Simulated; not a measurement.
# Quasiparticle gap of InP (F-43m)

Wanted: the fundamental gap of InP (F-43m) with a many-body correction, and what it costs.

Main program and level: unnamed code; PBE, then G0W0 on it, plane waves, PAW.

## (1) The starting structure

It takes space group F-43m (No. 216, cubic). Conventional cell: a = 5.869 Å, b = 5.869 Å, c = 5.869 Å, α = 90.00°, β = 90.00°, γ = 90.00°. Nearest to In lie 4 P at 2.54 Å. Nearest to P lie 4 In at 2.54 Å. Farther neighbours are not listed.

Coordinates:

```cif
data_structure
_symmetry_space_group_name_H-M 'P 1'
_symmetry_Int_Tables_number 1
_cell_length_a 4.1498
_cell_length_b 4.1498
_cell_length_c 4.1498
_cell_angle_alpha 60.000
_cell_angle_beta 60.000
_cell_angle_gamma 60.000
_cell_volume 50.53
loop_
_atom_site_label
_atom_site_type_symbol
_atom_site_fract_x
_atom_site_fract_y
_atom_site_fract_z
_atom_site_occupancy
In1 In 0.00000 0.00000 0.00000 1
P2 P 0.25000 0.25000 0.25000 1
```

The cell and positions come from the Crystallography Open Database and are kept as given unless a step says otherwise.

## (2) The PBE band structure

The cheap functional maps the bands first; the places of the edges decide which points the dearer methods must see.

This step: DFT, PBE, plane waves, PAW; PAW set soft_1.

File input.yaml:

```yaml
crystal:
  lattice:
    - [0.0, 2.93435, 2.93435]
    - [2.93435, 0.0, 2.93435]
    - [2.93435, 2.93435, 0.0]
  atoms:
    - { symbol: In, position: [0.0, 0.0, 0.0] }
    - { symbol: P, position: [0.25, 0.25, 0.25] }
kpoints:
  mp_grid: { grid: [8, 8, 8] }
  band_path:
    path:
      - [[0.0, 0.0, 0.0], [-0.5, -0.5, 0.0], [-0.375, -0.375, 0.25]]
      - [[-0.375, 0.0, 0.375], [0.0, 0.0, 0.0], [0.0, 0.0, 0.5], [-0.5, -0.25, 0.25], [-0.5, -0.5, 0.0]]
    npoints: 10
hamiltonian:
  xc: pbe
  pseudopotentials: { kind: paw, paw: { folder: soft_1 } }
scf:
  occupations: { method: fermi_dirac, width: 0.02 }
  n_extra_bands: 4
output:
  eigenvalues: true
  write_density: true
  write_potential: true
  elf: true
  volumetric_format: npy
```

Run with:

```console
$ dft run input.yaml --threads 3 --pin off --max-ram 92160MiB --backend cuda --events-out ev --progress --plain --runs-dir out --devices 1 --max-vram 13GiB
```

Numbers of over 12 decimals in the logs are rounded to 6 here.

The program printed:

```text
scf.n_extra_bands = 4 over 9 filled bands (N_el = 18.0): the run solves 13 bands
GPUs: using 1 of 1 available (devices: 1).
Engine: dft, x86_64-unknown-linux-gnu
Pseudopotentials: kind: paw
Pseudopotential: In, paw, valence charge 13, recommended cutoff 420 eV (normal), soft_1/In.paw
Pseudopotential: P, paw, valence charge 5, recommended cutoff 420 eV (normal), soft_1/P.paw
Functional definition: PBE
  parameter kappa = 0.804
  parameter beta = 0.066725
  exchange = pbe_x(kappa = kappa, mu = beta*pi^2/3)
  correlation = pbe_c(beta = beta)
device memory: the entry about to start is reckoned to put 0.7 GiB on a device that reports 31.8 GiB free (of which the cap on the GPU budget leaves the run 13.0 GiB)
GPU FFT provider: cuFFT
GPU libraries: cuBLAS 13.8.2, cuFFT 12.4.0, cuSOLVER 12.3.4
Crystal: 2 atoms, lattice volume = 50.532 Å³
Basis set: ecut = 420 eV, 965 PW (Γ)
Bands: 13, of which v1, the nominal top of the filled ones, is band 9 counted from 1 (8 counted from 0)
Symmetry: 24 space group operations
Space group: F-43m (ITA 216), of the structure as read, at distance tolerance 3.7e-5 Å
k-points: 29 of 512 (time reversal used)
Non-local potential: In, projectors of the file, l = 0: 2, l = 1: 2, l = 2: 2, l = 3: 1
Non-local potential: P, projectors of the file, l = 0: 2, l = 1: 2, l = 2: 1
PAW form: soft (Blöchl's): semilocal exchange-correlation on the pseudo side does not see the compensation charge
PAW one-centre angular grid: In, 590 points (default); XC on 64 Gauss nodes
PAW one-centre angular grid: P, 110 points (default); XC on 64 Gauss nodes
Initial density: superposition of atomic densities (chi_scale 0.1, normalization cell, long waves kept (reshape's long-wave potential 0.00 eV rms))
Initial wavefunctions: pseudopotential atomic-orbital guess
GPU buffer pool allocated for 27000 grid points (all kernels)
GPU transforms: local potential and band sums: pruned to the plane-wave sphere, on 27×27×27
Functional: x = pbe(κ = 0.804, μ = 0.219515), c = pbe(β = 0.066725)
SCF iter   1: F=—  HF=-6354.278631 eV  |F-HF|=—  |Δ(HF+E_count)|=         —  Δρ=3.46e-2  dr2=8.74e-1  ethr=3.10e-3  ⟨swp⟩=7.2  Hψ=2740  notcnv=0
preconditioner: auto → none  [insulator: Δε(μ)=0.973 eV  Ē_g=14.482 eV  σ=0.020 eV  W_gap=1.00  n_scr=14 (ndim 8)  ℏωp=22.2 eV  f_vac=0.000  D(μ)=0.00/eV (n_scr^D=0)  ε∞_Penn≈3.3]
SCF iter   2: F=—  HF=-6354.061172 eV  |F-HF|=—  |Δ(HF+E_count)|=   2.17e-1  Δρ=1.58e-2  dr2=8.89e-2  ethr=3.10e-3  ⟨swp⟩=3.2  Hψ=917  notcnv=0
SCF iter   3: F=—  HF=-6354.052653 eV  |F-HF|=—  |Δ(HF+E_count)|=   8.52e-3  Δρ=6.40e-3  dr2=1.46e-2  ethr=4.94e-4  ⟨swp⟩=2.8  Hψ=664  notcnv=0
SCF iter   4: F=—  HF=-6354.053033 eV  |F-HF|=—  |Δ(HF+E_count)|=   3.80e-4  Δρ=1.05e-3  dr2=3.80e-4  ethr=8.09e-5  ⟨swp⟩=3.5  Hψ=770  notcnv=0
SCF iter   5: F=—  HF=-6354.052821 eV  |F-HF|=—  |Δ(HF+E_count)|=   2.12e-4  Δρ=2.43e-4  dr2=1.39e-5  ethr=2.11e-6  ⟨swp⟩=2.0  Hψ=664  notcnv=0
SCF iter   6: F=—  HF=-6354.052871 eV  |F-HF|=—  |Δ(HF+E_count)|=   5.06e-5  Δρ=3.46e-5  dr2=3.92e-7  ethr=7.71e-8  ⟨swp⟩=3.0  Hψ=642  notcnv=0
SCF iter   7: F=-6354.052871 eV  HF=-6354.052871 eV  |F-HF|=6.30e-9  |Δ(HF+E_count)|=   1.35e-7  Δρ=3.75e-6  dr2=4.60e-9  ethr=5.56e-10  ⟨swp⟩=5.2  Hψ=1677  notcnv=0
SCF 1 converged in 7 iterations: F = -6354.052871 eV  dr2 = 4.60e-9
  greatest PAW one-centre occupation: 0.981 electrons in one spin orbital (limit 2), on the In atom at site 0 (counted from 0), in its partial waves of l = 2
device memory: the entry about to start is reckoned to put 0.8 GiB on a device that reports 33.1 GiB free (of which the cap on the GPU budget leaves the run 13.0 GiB)
NSCF: frozen V_eff on 62 k-points, pencils in batches of 32, up to order 60
SCF converged after 7 iterations
Free energy (F): -6354.052871 eV
Harris-Foulkes:  -6354.052871 eV  (|F-HF|=6.30e-9)
Internal energy: -6354.052871 eV  (E = F + TS)
E sigma→0 (E₀):  -6354.052871 eV
Fermi energy:    7.337387 eV
--- Per-component energies (eV) ---
  E_band       = -52.191001
  E_kinetic    = 287.740567
  E_local      = -1333.484618  (includes V_loc(G=0)·N_el)
  E_nonlocal   = 359.652999
  E_hartree    = 535.119735
  E_xc         = -215.482153
  E_vxc        = -150.000808  (∫ρ·V_xc dr)
  E_paw        = -4768.492889  (= ΣΔE_a)
  E_vpaw       = -286.337882  (= ΣTr[D̂ρ^β])
  E_aug_tail   = 0.000148  (compensation charges beyond the density's cutoff)
  E_ewald      = -1219.106662
  E_smearing   = -0.000000  (= −TS)
  E_closure    = -0.000000  (closes the sum)
  Σ components = -6354.052871   (vs F -6354.052871, Δ=0.00e0)
--- Band table (eV; the first three rows and the last of 29) ---
  k-point 0: bands = [... 5 lower, -4.5095, 6.9803, 6.9803, 6.9803, 7.6725, 11.0695, 11.0695, 11.0695]
  k-point 1: bands = [... 5 lower, -4.3320, 5.4422, 6.7956, 6.7956, 8.6206, 11.2196, 11.3450, 11.3450]
  k-point 2: bands = [... 5 lower, -3.8367, 3.5492, 6.4268, 6.4268, 8.7666, 11.7666, 11.7666, 12.2889]
  k-point 28: bands = [... 5 lower, -2.0714, 1.3995, 4.0456, 4.0881, 11.2704, 11.3442, 12.5400, 13.1851]
```

It took 6.4 s on 1 × NVIDIA H100 80GB HBM3 (shared by 6 runs) with 3 threads of AMD EPYC 7R13 (Zen 3), shared host; peak memory 0.9 GiB.

The column dr2 measures how far the density is from self-consistency, as an energy; F and HF (Harris–Foulkes) agree once it is small.

Numbers from this step:

```
filled bands         : 9
gap                  : 0.6922 eV
valence top at       : Γ
conduction bottom at : Γ
least direct gap     : 0.6922 eV
```

The gap is direct, at Γ.

The electronic bands at the labelled points (eV, zero at the top of the highest nominally filled band):

```
    point  band 6  band 7  band 8  band 9  band 10  band 11  band 12  band 13
        Γ  -11.49    0.00    0.00    0.00     0.69     4.09     4.09     4.09
  halfway  -10.60   -3.33   -1.40   -1.40     2.49     3.12     6.37     6.37
        X   -9.13   -5.73   -2.31   -2.31     1.77     2.27     9.18     9.56
  halfway   -9.11   -5.69   -2.73   -2.21     2.05     2.87     8.37     8.68
        U   -9.14   -5.59   -3.28   -1.93     2.36     4.38     7.49     7.52
jump to K   -9.14   -5.59   -3.28   -1.93     2.36     4.38     7.49     7.52
  halfway  -10.51   -3.79   -1.99   -0.57     2.82     4.68     4.99     5.21
        Γ  -11.49    0.00    0.00    0.00     0.69     4.09     4.09     4.09
  halfway  -10.82   -3.43   -0.55   -0.55     1.79     4.79     4.79     5.31
        L   -9.78   -5.71   -0.97   -0.97     1.49     4.81     4.81     7.10
  halfway   -9.46   -5.52   -2.68   -1.62     3.16     4.18     5.87     7.21
        W   -9.05   -5.58   -2.93   -2.89     4.29     4.36     5.56     6.20
  halfway   -9.09   -5.66   -2.64   -2.63     2.69     3.10     7.64     7.72
        X   -9.13   -5.73   -2.31   -2.31     1.77     2.27     9.18     9.56
```

The electronic bands as a text plot (rows in eV, shown from -8.0 to 4.1 only):

```
    3.8 |+++             +          ++++                +   +
    3.3 |   +  +        +                             ++    ++
    2.8 |    ++ ++     +   ++++++                    +       ++
    2.3 |   +  ++ +++++ +++      +++                +         +++
    1.8 |  +     +++++++            +     +++++   ++           ++
    1.3 | +                          +   +     +++
    0.8 |+                            +++
    0.3 |
   -0.2 |***                     ***********
   -0.7 | * *                  ** ** *  *   ****
   -1.2 |  * ***            ***  *  *    *      ******
   -1.7 |   *   *         **              *        ** **
   -2.2 |        *********      * **                 *  *      **
   -2.7 |    **        *     ***           *          ** ******
   -3.2 |      *        *****    *          *           **
   -3.7 |                       *
   -4.2 |       *              *             *
   -4.7 |        *           **               *
   -5.2 |         **       **                  *
   -5.7 |           *******                     *****************
   -6.2 |
   -6.7 |
   -7.2 |
   -7.7 |
         Γ           X  U|K            Γ         L        W     X
```

Valence density in the ac plane of a cell with a along [110], b along [-110] and c along [001] of the cube at fractional y = 0.000, with atoms of In and P within 0.2 Å of it. It is the smooth field of the valence electrons, not physical close to the nuclei.

Values in units of 1e0 e/Å³, 9 rows by 16 columns, each cell a mean:
```
5.5 1.6 0.4 0.4 0.4 0.4 0.8 4.3 5.5 1.6 0.4 0.4 0.4 0.4 0.8 4.3
0.5 0.4 0.6 0.6 0.5 0.7 0.4 0.4 0.5 0.4 0.6 0.6 0.5 0.7 0.4 0.4
0.1 0.2 0.5 0.5 0.4 0.6 0.3 0.1 0.1 0.2 0.5 0.5 0.4 0.6 0.3 0.1
0.0 0.1 0.2 0.4 0.5 0.3 0.1 0.0 0.0 0.1 0.2 0.4 0.5 0.3 0.1 0.0
0.0 0.0 0.1 0.1 0.1 0.1 0.0 0.0 0.0 0.0 0.1 0.1 0.1 0.1 0.0 0.0
0.0 0.0 0.0 0.0 0.0 0.0 0.0 0.0 0.0 0.0 0.0 0.0 0.0 0.0 0.0 0.0
0.1 0.1 0.0 0.0 0.0 0.0 0.1 0.1 0.1 0.1 0.0 0.0 0.0 0.0 0.1 0.1
1.0 0.3 0.1 0.0 0.0 0.1 0.2 0.8 1.0 0.3 0.1 0.0 0.0 0.1 0.2 0.8
7.2 2.1 0.2 0.1 0.1 0.2 1.0 5.7 7.2 2.1 0.2 0.1 0.1 0.2 1.0 5.7
```
Columns run along a (8.3 Å), rows up along c (5.9 Å), edges of the conventional cell, whose origin can differ from the input's. Atoms in or near the plane, at fractional coordinates: In at (0.50, 0.00), In at (0.00, 0.00), P at (0.75, 0.75), P at (0.25, 0.75).

ELF in the ac plane of a cell with a along [110], b along [-110] and c along [001] of the cube at fractional y = 0.000, with atoms of In and P within 0.2 Å of it. It is the smooth field of the valence electrons, not physical close to the nuclei.

Ten even steps from '_' (0.01) to '@' (0.87), each cell a mean:
```
__..::==##%%%%##==::..____..::++##%%##++::..__
..::--##@@@@@@@@##--::....::==%%@@%%@@%%==::..
::::++@@@@++++@@@@++::::::--%%@@##==##@@##--::
::--##@@**____**@@##--::::++@@%%::__--@@@@++::
..--##%%++....**%%**--..::++%%%%--..--%%%%++::
__::++##%%####%%##++..__..--**%%##**##%%**--__
____--++%%%%%%##++::______..==##%%%%%%##==..__
____..--++****++--..________::==******==..____
________..::::..______________..::::::..______
______________________________________________
______________________________________________
......____________..........______________....
::::::..________..::::::::::..__________..::::
::::::::..____..::::::::::::::..______..::::::
__..::::::....::::::..__..::::::......::::::..
____::::--====--::::______..::--======--::..__
```
Columns run along a (8.3 Å), rows up along c (5.9 Å), edges of the conventional cell, whose origin can differ from the input's. Atoms in or near the plane, at fractional coordinates: In at (0.50, 0.00), In at (0.00, 0.00), P at (0.75, 0.75), P at (0.25, 0.75).

(Part 1 of 2 ends here.)

[Paths, hosts, dates, memory and timing lines, banners, echoed tables and standing remarks are left out of the program output.]

[Logs are printed without paths, hosts, clocks, repeated set-up lines and the standing remarks that a program may print on its own settings, such as how far it seeks lower states.]

[Runs of the session that timed out or met a known fault of the program may be left out.]

[Cells called generated may have been cut or substituted from an entry of the Crystallography Open Database or the Materials Project.]

[Hosts, paths, dates, database ids (printed as entryN), source tags and the programs' standing remarks are cut or masked in the printed files.]
